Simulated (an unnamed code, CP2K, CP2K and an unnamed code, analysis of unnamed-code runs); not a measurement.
## LiCl (Fm-3m):H_i (on a bond, by Cl), a ladder of methods on one cell (CP2K and the unnamed code)

We place the charge-transition levels of H_i (on a bond, by Cl) in LiCl (Fm-3m) with atom-centred orbitals, then repeat the energies at other levels of method to see what holds. Model: a cell of 64 host atoms with 1 H put in.

Program: CP2K and the unnamed code. Level of theory: CP2K Gaussian and plane waves DFT, PBEsol, SR-DZVP basis, GTH potentials; charged supercells in a uniform background, point-charge correction with alignment at far sites; the defect is named by its starting site, which the atom put in leaves on relaxing, at some charges or all. Results are calculated unless marked as measured.

**1. The structure**

The cell holds 65 atoms: 32 Li, 32 Cl and 1 H. Cell: a = 10.129 Å, b = 10.129 Å, c = 10.129 Å, α = 90.0°, β = 90.0°, γ = 90.0°. It derives from LiCl (space group Fm-3m). Nearest the centre at fractional (0.250, 0.628, 0.499): H65 at 0.00 Å, Li28 at 1.24 Å, Cl31 at 1.30 Å, Cl24 at 2.81 Å, Cl62 at 2.82 Å, Cl32 at 2.82 Å, Cl30 at 2.82 Å, Li25 at 2.83 Å.

As a file:

```xyz
65
Lattice="10.1294 0.0000 0.0000 0.0000 10.1294 0.0000 0.0000 0.0000 10.1294" Properties=species:S:1:pos:R:3 pbc="T T T"
Li    0.0001    0.0096   -0.0043
Li    0.0072    2.5364    2.5277
Li    2.5364   -0.0048    2.5326
Li    2.5290    2.5321    0.0046
Cl    0.0007    0.0033    2.5305
Cl    0.0008    2.5379   -0.0006
Cl    2.5348   -0.0001    0.0003
Cl    2.5347    2.5286    2.5356
Li    0.0065    0.0036    5.0612
Li   -0.0123    2.5368    7.5973
Li    2.5318   -0.0075    7.5967
Li    2.5300    2.5317    5.0718
Cl   -0.0005    0.0020    7.5974
Cl   -0.0008    2.5397    5.0672
Cl    2.5353   -0.0013    5.0640
Cl    2.5278    2.5277    7.5985
Li   -0.0012    5.0752    0.0005
Li   -0.0044    7.5988    2.5288
Li    2.5422    5.0630    2.5367
Li    2.5290    7.5999   -0.0040
Cl    0.0036    5.0674    2.5324
Cl   -0.0035    7.6056   -0.0009
Cl    2.5325    5.0659    0.0015
Cl    2.5311    7.5943    2.5310
Li    0.0063    5.0766    5.0631
Li   -0.0026    7.5972    7.5950
Li    2.5315    5.0589    7.6002
Li    2.5306    7.5979    5.0586
Cl   -0.0019    5.0646    7.5971
Cl   -0.0010    7.6035    5.0642
Cl    2.5377    5.0642    5.0649
Cl    2.5280    7.5921    7.5951
Li    5.0643    0.0014   -0.0062
Li    5.0665    2.5210    2.5341
Li    7.6020   -0.0029    2.5318
Li    7.5972    2.5398   -0.0007
Cl    5.0653   -0.0038    2.5281
Cl    5.0671    2.5299    0.0004
Cl    7.6000    0.0048   -0.0017
Cl    7.5996    2.5313    2.5335
Li    5.0647   -0.0001    5.0647
Li    5.0551    2.5211    7.5950
Li    7.5978   -0.0002    7.6020
Li    7.5959    2.5419    5.0631
Cl    5.0638   -0.0026    7.5929
Cl    5.0612    2.5289    5.0665
Cl    7.5944    0.0045    5.0644
Cl    7.5958    2.5316    7.5996
Li    5.0698    5.0581    0.0023
Li    5.0651    7.5895    2.5321
Li    7.6035    5.0585    2.5338
Li    7.5954    7.6020    0.0048
Cl    5.0694    5.0576    2.5326
Cl    5.0626    7.5975   -0.0014
Cl    7.5971    5.0669    0.0008
Cl    7.5981    7.5941    2.5335
Li    5.0696    5.0629    5.0679
Li    5.0620    7.5871    7.5973
Li    7.5949    5.0635    7.5963
Li    7.5876    7.6041    5.0708
Cl    5.0635    5.0583    7.5975
Cl    5.0630    7.5959    5.0654
Cl    7.5989    5.0692    5.0640
Cl    7.5961    7.5941    7.5968
H     2.5306    6.3606    5.0586
```

Screening for the image-charge correction: ε∞ = 3.15, ε0 = 9.35, computed on the host (DFPT, PBEsol, on the LDA cell (unnamed code)), and a cell off the functional's own equilibrium shifts the ionic part.

The cell's shortest repeat is 10.1 Å.

The lattice comes from a plane-wave relaxation (unnamed code, PBEsol).

**2. Is the host at rest in this supercell?**

The defect-free supercell is relaxed from atoms displaced by 0.05 Å at random. If the crystal tilts or distorts on its own, that energy would otherwise be counted to the defect.

cell.inp reads:

```
&GLOBAL
  PROJECT cell
  RUN_TYPE GEO_OPT
  PRINT_LEVEL LOW
&END GLOBAL
&FORCE_EVAL
  METHOD QS
  &DFT
    BASIS_SET_FILE_NAME BASIS_MOLOPT
    POTENTIAL_FILE_NAME GTH_POTENTIALS
    &MGRID
      CUTOFF 500
      REL_CUTOFF 45
      NGRIDS 5
    &END MGRID
    &QS
      METHOD GPW
      EPS_DEFAULT 1.0E-10
      EXTRAPOLATION USE_PREV_P
    &END QS
    &SCF
      SCF_GUESS ATOMIC
      EPS_SCF 1.0E-5
      MAX_SCF 150
      ADDED_MOS 16
      CHOLESKY OFF
      EPS_EIGVAL 1.0E-7
      &DIAGONALIZATION ON
        ALGORITHM STANDARD
      &END DIAGONALIZATION
      &MIXING ON
        METHOD BROYDEN_MIXING
        ALPHA 0.4
        BETA 1.5
        NBUFFER 8
      &END MIXING
      &SMEAR ON
        METHOD FERMI_DIRAC
        ELECTRONIC_TEMPERATURE [K] 116.045
      &END SMEAR
    &END SCF
    &XC
      &XC_FUNCTIONAL
        &GGA_X_PBE_SOL
        &END GGA_X_PBE_SOL
        &GGA_C_PBE_SOL
        &END GGA_C_PBE_SOL
      &END XC_FUNCTIONAL
    &END XC
    &PRINT
      &KPOINTS ON
      &END KPOINTS
      &MULLIKEN ON
        &EACH
          QS_SCF 0
          GEO_OPT 0
          CELL_OPT 0
          MD 0
        &END EACH
        ADD_LAST NUMERIC
      &END MULLIKEN
      &MO ON
        ENERGIES T
        OCCUPATION_NUMBERS T
        &EACH
          QS_SCF 0
          GEO_OPT 0
          CELL_OPT 0
          MD 0
        &END EACH
        ADD_LAST NUMERIC
      &END MO
    &END PRINT
  &END DFT
  &SUBSYS
    &CELL
      A 10.1294427933 0.0000000000 -0.0000000000
      B 0.0000000000 10.1294427933 -0.0000000000
      C 0.0000000000 0.0000000000 10.1294427933
      PERIODIC XYZ
    &END CELL
    &COORD
      Li  -0.0260579493 0.0171349014 0.0390816892
      Li  0.0462782126 2.5308801232 2.5512322362
      Li  2.4979069670 -0.0236747742 2.5597914378
      Li  2.5446006087 2.5660870323 0.0348241151
[... 54 atom lines left out ...]
      Li  7.6027887849 5.0489274478 7.5499866082
      Li  7.5613857600 7.6302253549 5.0760039493
      Cl  5.0427965935 5.0214119519 7.6090652083
      Cl  5.0474090718 7.6192428306 5.0233791034
      Cl  7.6470760714 5.0654963340 5.0647636811
      Cl  7.5854232708 7.6447332626 7.6067484306
    &END COORD
    &KIND Li
      BASIS_SET DZVP-MOLOPT-SR-GTH-q3
      POTENTIAL GTH-PBE-q3
    &END KIND
    &KIND Cl
      BASIS_SET DZVP-MOLOPT-SR-GTH-q7
      POTENTIAL GTH-PBE-q7
    &END KIND
    &PRINT
      &ATOMIC_COORDINATES ON
      &END ATOMIC_COORDINATES
      &CELL ON
      &END CELL
    &END PRINT
  &END SUBSYS
  &PRINT
    &FORCES ON
    &END FORCES
  &END PRINT
&END FORCE_EVAL
&MOTION
  &GEO_OPT
    OPTIMIZER BFGS
    MAX_ITER 80
    MAX_FORCE [eV*angstrom^-1] 0.02
    RMS_FORCE [eV*angstrom^-1] 0.02
    MAX_DR 5.0E-2
    RMS_DR 3.0E-2
  &END GEO_OPT
  &PRINT
    &TRAJECTORY ON
    &END TRAJECTORY
    &CELL ON
    &END CELL
    &FORCES ON
    &END FORCES
    &RESTART OFF
    &END RESTART
    &RESTART_HISTORY OFF
    &END RESTART_HISTORY
  &END PRINT
&END MOTION
```

Started as:

```bash
$ OMP_NUM_THREADS=1 mpirun -n 4 cp2k.psmp -i cell.inp -o cell.out
```

Numbers of over 12 decimals in the logs are rounded to 6 here.

Log:

```text
CP2K| version string:                                       CP2K version 2026.2
 CP2K| Input file name                                                  cell.inp

[...]
GLOBAL| Basis set file name                                        BASIS_MOLOPT
 GLOBAL| Potential file name                                      GTH_POTENTIALS
[...]
GLOBAL| Project name                                                       cell
 GLOBAL| Run type                                                        GEO_OPT
[...]
GLOBAL| Total number of message passing processes                             4
 GLOBAL| Number of threads for this process                                    1
[...]
CELL| Volume [angstrom^3]:                                          1039.337670
 CELL| Vector a [angstrom]:      10.129     0.000     0.000   |a| =    10.129443
 CELL| Vector b [angstrom]:       0.000    10.129     0.000   |b| =    10.129443
 CELL| Vector c [angstrom]:       0.000     0.000    10.129   |c| =    10.129443
[...]
MO|    175               0.339022               9.225256               0.000000
 MO|    176               0.339031               9.225495               0.000000
 MO| Sum:                                                             320.000000
 MO| E(Fermi):            0.247292 a.u.          6.729157 eV
 MO| Band gap:            0.230703 a.u.          6.277749 eV

 !-----------------------------------------------------------------------------!
                     Mulliken Population Analysis

 #  Atom  Element  Kind  Atomic population                           Net charge
       1     Li       1          2.555123                              0.444877
       2     Li       1          2.553390                              0.446610
       3     Li       1          2.554417                              0.445583
[...]
63     Cl       2          7.446160                             -0.446160
      64     Cl       2          7.446195                             -0.446195
 # Total charge                            320.000000                 -0.000000

 !-----------------------------------------------------------------------------!

 ENERGY| Total FORCE_EVAL ( QS ) energy [hartree]           -719.176786
[key lines of the parts left out:]
Fermi energy:                                                 0.247292
Total energy (extrapolated to T->0):                       -719.176786
```

Wall time 2.2 min (4 MPI ranks of Arm Neoverse V2, shared host); peak memory 3 GiB.

After 6 steps the atoms stand at most 0.01 Å from their symmetric sites, so the symmetric structure holds.

**3. Band edges**

Levels are counted from the valence top, which comes from the defect-free supercell, zone centre alone; the energy of the host comes from the defect-free supercell at the defects' own k-points, so that the host's part of the sampling error cancels.

cell.inp reads:

```
&GLOBAL
  PROJECT cell
  RUN_TYPE ENERGY_FORCE
  PRINT_LEVEL LOW
&END GLOBAL
&FORCE_EVAL
  METHOD QS
  &DFT
    BASIS_SET_FILE_NAME BASIS_MOLOPT
    POTENTIAL_FILE_NAME GTH_POTENTIALS
    &MGRID
      CUTOFF 500
      REL_CUTOFF 45
      NGRIDS 5
    &END MGRID
    &QS
      METHOD GPW
      EPS_DEFAULT 1.0E-10
    &END QS
    &SCF
      SCF_GUESS ATOMIC
      EPS_SCF 1.0E-6
      MAX_SCF 150
      ADDED_MOS 16
      CHOLESKY OFF
      EPS_EIGVAL 1.0E-7
      &DIAGONALIZATION ON
        ALGORITHM STANDARD
      &END DIAGONALIZATION
      &MIXING ON
        METHOD BROYDEN_MIXING
        ALPHA 0.4
        BETA 1.5
        NBUFFER 8
      &END MIXING
      &SMEAR ON
        METHOD FERMI_DIRAC
        ELECTRONIC_TEMPERATURE [K] 116.045
      &END SMEAR
    &END SCF
    &XC
      &XC_FUNCTIONAL
        &GGA_X_PBE_SOL
        &END GGA_X_PBE_SOL
        &GGA_C_PBE_SOL
        &END GGA_C_PBE_SOL
      &END XC_FUNCTIONAL
    &END XC
    &PRINT
      &KPOINTS ON
      &END KPOINTS
      &MULLIKEN ON
        &EACH
          QS_SCF 0
          GEO_OPT 0
          CELL_OPT 0
          MD 0
        &END EACH
        ADD_LAST NUMERIC
      &END MULLIKEN
      &MO ON
        ENERGIES T
        OCCUPATION_NUMBERS T
        &EACH
          QS_SCF 0
          GEO_OPT 0
          CELL_OPT 0
          MD 0
        &END EACH
        ADD_LAST NUMERIC
      &END MO
      &E_DENSITY_CUBE ON
        STRIDE 2 2 2
        &EACH
          QS_SCF 0
          GEO_OPT 0
          CELL_OPT 0
          MD 0
        &END EACH
        ADD_LAST NUMERIC
      &END E_DENSITY_CUBE
      &V_HARTREE_CUBE ON
        STRIDE 2 2 2
        &EACH
          QS_SCF 0
          GEO_OPT 0
          CELL_OPT 0
          MD 0
        &END EACH
        ADD_LAST NUMERIC
      &END V_HARTREE_CUBE
    &END PRINT
  &END DFT
  &SUBSYS
    &CELL
      A 10.1294427933 0.0000000000 -0.0000000000
      B 0.0000000000 10.1294427933 -0.0000000000
      C 0.0000000000 0.0000000000 10.1294427933
      PERIODIC XYZ
    &END CELL
    &COORD
      Li  0.0001232818 0.0096154381 -0.0042810463
      Li  0.0072192818 2.5364254381 2.5276769537
      Li  2.5363532818 -0.0048035619 2.5325759537
      Li  2.5289642818 2.5321244381 0.0046049537
[... 54 atom lines left out ...]
      Li  7.5949462818 5.0634794381 7.5962659537
      Li  7.5875872818 7.6040924381 5.0708279537
      Cl  5.0635382818 5.0582914381 7.5974739537
      Cl  5.0630122818 7.5958844381 5.0654159537
      Cl  7.5989492818 5.0692194381 5.0639869537
      Cl  7.5961232818 7.5940984381 7.5968389537
    &END COORD
    &KIND Li
      BASIS_SET DZVP-MOLOPT-SR-GTH-q3
      POTENTIAL GTH-PBE-q3
    &END KIND
    &KIND Cl
      BASIS_SET DZVP-MOLOPT-SR-GTH-q7
      POTENTIAL GTH-PBE-q7
    &END KIND
    &PRINT
      &ATOMIC_COORDINATES ON
      &END ATOMIC_COORDINATES
      &CELL ON
      &END CELL
    &END PRINT
  &END SUBSYS
  &PRINT
    &FORCES ON
    &END FORCES
  &END PRINT
&END FORCE_EVAL
```

Started as:

```bash
$ OMP_NUM_THREADS=1 cp2k.psmp -i cell.inp -o cell.out
```

Log:

```text
CP2K| version string:                                       CP2K version 2026.2
 CP2K| Input file name                                                  cell.inp

[...]
GLOBAL| Basis set file name                                        BASIS_MOLOPT
 GLOBAL| Potential file name                                      GTH_POTENTIALS
[...]
GLOBAL| Project name                                                       cell
 GLOBAL| Run type                                                   ENERGY_FORCE
[...]
GLOBAL| Total number of message passing processes                             1
 GLOBAL| Number of threads for this process                                    1
[...]
CELL| Volume [angstrom^3]:                                          1039.337670
 CELL| Vector a [angstrom]:      10.129     0.000     0.000   |a| =    10.129443
 CELL| Vector b [angstrom]:       0.000    10.129     0.000   |b| =    10.129443
 CELL| Vector c [angstrom]:       0.000     0.000    10.129   |c| =    10.129443
[...]
2     Li       1          2.553385                              0.446615
       3     Li       1          2.554413                              0.445587
[...]
63     Cl       2          7.446150                             -0.446150
      64     Cl       2          7.446203                             -0.446203
 # Total charge                            320.000000                 -0.000000

 !-----------------------------------------------------------------------------!

 ENERGY| Total FORCE_EVAL ( QS ) energy [hartree]           -719.176782

 FORCES| Atomic forces [hartree/bohr]
 FORCES|   Atom     x               y               z               |f|
 FORCES|      1  3.78689941E-05 -1.09340533E-04  7.46326920E-05   1.37693324E-04
 FORCES|      2 -1.62567337E-04 -6.52964629E-05  2.29231435E-04   2.88511382E-04
 FORCES|      3 -5.43205847E-05  6.43173428E-05 -4.77491891E-05   9.67854925E-05
[...]
FORCES|     63 -7.97654542E-05 -1.25399984E-04  9.23277107E-05   1.74963110E-04
 FORCES|     64 -9.27950312E-05  1.60116510E-04  9.33103718E-05   2.07255977E-04
 FORCES| Sum    -3.65837423E-07  3.59097701E-07  1.64597707E-08
 FORCES| Total atomic force                                       5.12892877E-07
[key lines of the parts left out:]
Fermi energy:                                                 0.247292
Total energy (extrapolated to T->0):                       -719.176792
```

Elapsed: 1.8 min, on 1 thread; peak memory 2.1 GiB.

The gap at this level is 6.28 eV.

Test of the sampling: at the zone centre alone the host's energy lies 8 meV an atom above its value on a shifted 2×2×2 mesh, both taken in plane waves, close enough for the relaxations.

[end of part 1 of 4]

[Logs are printed without paths, hosts, clocks, repeated set-up lines and the standing remarks that a program may print on its own settings, such as how far it seeks lower states.]

[Hosts, paths, dates, database ids (printed as entryN), source tags and the programs' standing remarks are cut or masked in the printed files.]

[For some hosts the program warned that the k-mesh of the response run may be too coarse for force constants and the static dielectric constant; such warnings are not shown here.]

[Charge tables in the logs are Mulliken or Hirshfeld populations, whose sizes and signs can differ; where basis functions stand at a vacancy, SIESTA counts their charge against the missing atom's valence.]

[In relaxation paths of CP2K, step 0 can be the structure after the first move, since the trajectory file begins there, and the last row can be the final structure solved once more.]
